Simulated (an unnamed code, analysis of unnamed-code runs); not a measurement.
# The vacancy V_H (site 1) in BeH2 (Ibam) at charge +1, part 2 of 2

One charge state (+1) of a vacancy in BeH2 (Ibam), run in a cell of 216 host atoms with 1 H taken out.

unnamed code; plane-wave PAW DFT, PBEsol; relaxation and single points of a defect supercell at fixed charge in a uniform background.

So far: The starting structure; Relaxation, PBEsol.

### 3. Levels and charges at this geometry

Level of this step: plane-wave PAW DFT, PBEsol; single point of a charged defect supercell on the structure relaxed with PBEsol (unnamed code).

This run also reports how far each state near the gap is spread.

Input file qp1.point/input.yaml:

```yaml
crystal:
  checkpoint: "../qp1.relax_smeared.run"
  host: checkpoint
total_charge: 1
basis:
  ecutwfc: 420
  xc_grid: 2
hamiltonian:
  xc: pbesol
kpoints:
  mp_grid: { grid: [1, 1, 1] }
scf:
  occupations: { method: fermi_dirac, width: 0.01 }
  max_iter: 100
output:
  forces: true
  eigenvalues: true
  charged_corrections:
    epsilon: [3.63, 3.74, 3.59]
    static_epsilon: [4.37, 5.16, 5.26]
    defect_position: [0.610062, 0.532222, 0.378227]
  eigenstates: { localisation: true }
  populations: true
  band_densities: [{ bands: [v1, v1] }, { bands: [c1, c1] }]
  write_density: true
  write_potential: true
  volumetric_format: npy
  elf: true
checkpoint:
  read: "../qp1.relax_smeared.run"
  write: "../qp1.point.run"
  compress: false
  write_wavefunctions: false
  write_every: 100000
```

Run with:

```bash
$ dft run input.yaml --threads 4 --pin off --max-ram 7536MiB --backend cpu --events-out ev --progress --plain --runs-dir out
```

Numbers of over 12 decimals in the logs are rounded to 6 here.

What it wrote:

```text
[...]
crystal.checkpoint: the structure is that of <dir>, a `relax` run, at its step 12: its result, under pbesol at a charge of 1 e; 215 atoms read, 0 with a starting moment; crystal.structure_sha256 for this input is
[...]
Crystal: 215 atoms, lattice volume = 1581.620 Å³
Basis set: ecut = 420 eV, 30935 PW (Γ), exchange–correlation on 162×180×180 points (8 copies of the dense FFT grid, shifted against one another)
Bands: 358, of which v1, the nominal top of the filled ones, is band 143 counted from 1 (142 counted from 0)
Symmetry: 1 space group operations
[...]
k-points: 1
[...]
SCF iter   1: F=—  HF=-8750.827758 eV  |F-HF|=—  |Δ(HF+E_count)|=         —  Δρ=1.16e-6  dr2=2.91e-8  ethr=3.21e-11  ⟨swp⟩=5.0  Hψ=739  notcnv=0
[...]
SCF iter   2: F=-8750.827758 eV  HF=-8750.827758 eV  |F-HF|=6.77e-9  |Δ(HF+E_count)|=   8.72e-9  Δρ=6.89e-7  dr2=1.01e-8  ethr=1.02e-11  ⟨swp⟩=6.0  Hψ=1063  notcnv=0
SCF 1 converged in 2 iterations: F = -8750.827758 eV  dr2 = 1.01e-8
[...]
SCF converged after 2 iterations
Free energy (F): -8750.827758 eV
[...]
Internal energy: -8750.827758 eV  (E = F + TS)
E sigma→0 (E₀):  -8750.827758 eV
Fermi energy:    1.335989 eV
[...]
--- Forces (eV/Å), atoms counted from 1 ---
  atom   1  Be    -0.00014604     0.00006091    -0.00036788
  atom   2  Be     0.00003335    -0.00010254    -0.00002976
  [... 72 atoms left out ...]
  atom  75  Be     0.00002010     0.00054375     0.00035528
  [... 8 atoms left out ...]
  atom  84  H     -0.00007665    -0.00031851    -0.00001302
  [... 15 atoms left out ...]
  atom 100  H     -0.00025345    -0.00048107    -0.00027880
  [... 8 atoms left out ...]
  atom 109  Be     0.00046283    -0.00012676     0.00052284
  [... 6 atoms left out ...]
  atom 116  H     -0.00015711     0.00018471    -0.00030584
  [... 8 atoms left out ...]
  atom 125  H     -0.00012184     0.00038157     0.00008156
  [... 29 atoms left out ...]
  atom 155  H      0.00022037    -0.00038003     0.00008194
  atom 156  H      0.00006202    -0.00002575    -0.00014799
  [... 37 atoms left out ...]
  atom 194  H      0.00001825     0.00000762     0.00002353
  [... 2 atoms left out ...]
  atom 197  H     -0.00000072    -0.00033075    -0.00021243
  [... 18 atoms left out ...]
  max |Σ_I F_I| component: 9.09e-5 eV/Å
[...]
F Makov-Payne    = n/a  (the rows are of the electrons' constant alone; dft place-levels tells what screens the charge)
[...]
--- Band table (eV) ---
[...]
--- Löwdin populations: 215 sites ---
  site symbol       q [e]
     0     Be      0.5769
     1     Be      0.5782
  [... 72 atoms left out ...]
    74     Be      0.5753
  [... 8 atoms left out ...]
    83      H      1.5551
  [... 15 atoms left out ...]
    99      H      1.5554
  [... 8 atoms left out ...]
   108     Be      0.5733
  [... 6 atoms left out ...]
   115      H      1.5412
  [... 8 atoms left out ...]
   124      H      1.5914
  [... 29 atoms left out ...]
   154      H      1.5825
   155      H      1.6006
  [... 37 atoms left out ...]
   193      H      1.5854
  [... 2 atoms left out ...]
   196      H      1.5824
  [... 18 atoms left out ...]
  spilling = 0.063238 (of n_electrons = 286.000000)
--- Band densities, each state counted as filled ---
  window                                       electrons  max residual (eV)  cut levels
  bands: [v1, v1]                               2.000000             1.7e-9           0
  bands: [c1, c1]                               2.000000             6.0e-5           0
```

Run time: 8.1 s. Hardware: 4 threads of Intel Xeon Platinum 8488C (Sapphire Rapids), shared host; peak memory 2 GiB.

States next to the filling edge at the first k-point, on the run's own zero (eigenstates.tsv). The participation number counts the atoms that a state is spread over, of 215; bands count from 0.

| spin | band | energy (eV) | occupation | participation | largest share on | share |
| --- | --- | --- | --- | --- | --- | --- |
| both | 137 | -1.347 | 2.00 | 123.1 | H169 | 0.03 |
| both | 138 | -1.066 | 2.00 | 90.9 | H157 | 0.03 |
| both | 139 | -1.031 | 2.00 | 64.5 | H193 | 0.05 |
| both | 140 | -1.016 | 2.00 | 84.6 | H66 | 0.04 |
| both | 141 | -1.009 | 2.00 | 101.5 | H208 | 0.03 |
| both | 142 | -0.941 | 2.00 | 105.2 | H154 | 0.02 |
| both | 143 | 3.613 | 0.00 | 23.4 | Be75 | 0.14 |
| both | 144 | 3.744 | 0.00 | 68.1 | Be113 | 0.05 |
| both | 145 | 4.137 | 0.00 | 95.4 | Be109 | 0.04 |
| both | 146 | 4.185 | 0.00 | 97.9 | H121 | 0.04 |
| both | 147 | 4.321 | 0.00 | 113.4 | H84 | 0.02 |

Under PBEsol at the zone centre alone, the highest filled state is spread over 105 of 215 atoms, and the lowest empty one, 4.55 eV above it, is spread over 23 of 215 atoms.

Löwdin populations of the atoms near the centre, and their excess over far atoms of the same element, which can also hold differences between inequivalent host sites (the log counts sites from 0):

| atom | distance from the centre (Å) | electrons | excess |
| --- | --- | --- | --- |
| H116 | 2.18 | 1.541 | -0.042 |
| H84 | 2.22 | 1.555 | -0.029 |
| Be75 | 2.31 | 0.575 | 0.001 |
| Be109 | 2.32 | 0.573 | -0.002 |
| H156 | 2.33 | 1.601 | 0.017 |
| H125 | 2.38 | 1.591 | 0.008 |
| H100 | 2.44 | 1.555 | -0.028 |
| H155 | 2.49 | 1.582 | -0.001 |

Smooth density of the highest filled band in the ab plane at fractional z = 0.378, through the centre, with atoms of Be and H within 0.45 Å of it.

Ten steps, logarithmic in the rise over the least value, from '0' (0.00 × 1e-3 Å⁻³) to '9' (1.30 × 1e-3 Å⁻³), each cell a mean:
```
0024554225542024654321102456653222
2346788653210136787665444679987653
6666898766544345676667766789998777
8776666555677654433346777677766667
6664222212467752133112465432222235
2321257752135532467630022114676411
0012479985113445679852101135799741
1123568875201455566653112345788642
0234566653101344323331113456765421
0134565311001233200000002345652100
1112333355421111000000000123333443
1001221246641001111000000122112454
1025666413431024554321012456653123
0146899763220026887542112579986421
1246899875310124677653101468987642
3334677654443223455431000146776543
2211122222233322211002221002333222
0000234420001211001122222221110000
0012356763100111101212222233333100
0234566653101233431000012344433100
0245676421001245654321012456641000
0134566432100123455544222345553321
1012234567631011123566421223344664
2001111368752012210245410112113565
```
Columns run along a (12.0 Å), rows up along b (12.2 Å). Atoms in or near the plane, at fractional coordinates: Be at (0.17, 0.12), H at (0.22, 0.22), H at (0.14, 0.41), H at (0.03, 0.34), H at (0.28, 0.03), Be at (0.16, 0.62), H at (0.22, 0.72), H at (0.15, 0.90), H at (0.03, 0.84), H at (0.28, 0.53), Be at (0.50, 0.13), H at (0.55, 0.24), H at (0.49, 0.42), H at (0.36, 0.34) and more.

Smooth density of the lowest empty band in the ab plane at fractional z = 0.378, through the centre, with atoms of Be and H within 0.45 Å of it.

Ten steps, logarithmic in the rise over the least value, from '0' (0.00 × 1e-2 Å⁻³) to '9' (9.79 × 1e-2 Å⁻³), each cell a mean:
```
2100000024554331145541011100002343
2000121135676665413431001000112333
0001222224667776530121001100122221
0122211001244555420010001100122210
0123210011233321111110000000001100
0022320023466764322100000000000000
0001221013567875210000000000000000
0000122102356644654321000000000000
0000001100123225766542100000000000
0000001210000024666554321000000000
0000000122100134666655432100000110
0000000011000124667666543210000011
0000000001111013677777654320011000
0000000124443221467788765420133310
0000001235554344433577765431134432
1011100123442123567766432220123332
0012210011111344357999875210011111
0123321000002567764789986531011000
1123321000001468998546776531134311
1123320011100247999752344320134421
0112221233222223578764100000123211
0000013443323346775454321122111000
0000013343211245665313322222100232
2100000111110013456531122211001344
```
Columns run along a (12.0 Å), rows up along b (12.2 Å). Atoms in or near the plane, at fractional coordinates: Be at (0.17, 0.12), H at (0.22, 0.22), H at (0.14, 0.41), H at (0.03, 0.34), H at (0.28, 0.03), Be at (0.16, 0.62), H at (0.22, 0.72), H at (0.15, 0.90), H at (0.03, 0.84), H at (0.28, 0.53), Be at (0.50, 0.13), H at (0.55, 0.24), H at (0.49, 0.42), H at (0.36, 0.34) and more.

Electrostatic potential energy in the ab plane at fractional z = 0.378, through the centre, with atoms of Be and H within 0.45 Å of it. With pseudopotentials it is smooth inside the atoms' cores, unlike the true potential.

Ten even steps from '0' (-36 eV) to '9' (6 eV), each cell a mean:
```
9999999876789999888656899999987668
8999878742579998557622589987686225
7888767864578887668865688876688545
7886457888776786347888778753588887
8887446899986787657899989864478999
9999877799998767876899999988778999
9999885159998411561289999998821799
9998556579998500167799999875566899
9997101589999864578999999850016999
9998510379999999899999999973115899
9999877763799999999999999998777448
9999999872489999999999999999998526
9999998766789999889999999999987668
8999768732479997228889999986686225
8888767864578877667656899886687545
7786347888867864477633688864578887
8887446899988886678765788864478999
9999877799999998873588899988777999
9999885149999998873279999998841699
9998656569999986336899999875565799
9997200489999985001689999861016899
9998510279999998412689999984105899
9999976774799999877732899998777538
9999999872389999998863799999998625
```
Columns run along a (12.0 Å; values clipped at the 3rd and 97th percentile), rows up along b (12.2 Å). Atoms in or near the plane, at fractional coordinates: Be at (0.17, 0.12), H at (0.22, 0.22), H at (0.14, 0.41), H at (0.03, 0.34), H at (0.28, 0.03), Be at (0.16, 0.62), H at (0.22, 0.72), H at (0.15, 0.90), H at (0.03, 0.84), H at (0.28, 0.53), Be at (0.50, 0.13), H at (0.55, 0.24), H at (0.49, 0.42), H at (0.36, 0.34) and more.

From the caveats of place-levels on the PBEsol run of this state at the zone centre alone, each cut to its opening words:

- charge +1: it parts from the run at its places by a charge that spreads by about 4.3 Å along one vector (2 Å or more is wide), by its potential at epsilon [3.63, 3.74, [...]
- charge +1: its only k-point is the zone centre, where a defect's energies can be off by tenths of an eV or more

### 4. Results

```json
{
  "charge": "+1",
  "total moment": "none, the run has no spin polarisation",
  "energy gained in the first finished relaxation of this state as set up": "2.79 eV, from the randomly displaced start",
  "largest displacement from the ideal sites": "0.89 Å",
  "atoms nearest to the centre": "H 2.18, H 2.22, Be 2.31, Be 2.32, H 2.33, H 2.38, H 2.44 Å",
  "highest filled state at the first k-point": "spread over 105 of 215 atoms",
  "lowest empty state at the first k-point": "4.55 eV above it, spread over 23 of 215 atoms"
}
```

**Reading.** At charge +1 the cell relaxes by 2.79 eV from its start (a figure that depends in part on that start) in its first finished relaxation; after the last one (PBEsol) atoms stand up to 0.89 Å from the ideal sites; at the first k-point the highest filled state is spread over 105 of 215 atoms and the lowest empty one lies 4.55 eV above it. place-levels (PBEsol) holds charge +1 at 0 μB, and puts (+1/0) at 3.13 eV above the valence top, with a gap of 4.88 eV. The energy fell by 2.785 eV from the randomly displaced start; against the sites as typed, Be109 ends farthest off, by 0.89 Å. Against a neutral run at the same places, place-levels reads the difference in charge as wide (4.32 Å where it is widest against the cell, wide from 1.98 Å); the carrier so read can be that of either run. What this leaves open: PBEsol makes the gap too small and tends to spread out bound carriers.

[Logs are printed without paths, hosts, clocks, repeated set-up lines and the standing remarks that a program may print on its own settings, such as how far it seeks lower states.]

[Hosts, paths, dates, database ids (printed as entryN), source tags and the programs' standing remarks are cut or masked in the printed files.]

[A defect's name tells the site on which it was built; relaxed atoms can leave that site.]

[For some hosts the program warned that the k-mesh of the response run may be too coarse for force constants and the static dielectric constant; such warnings are not shown here.]
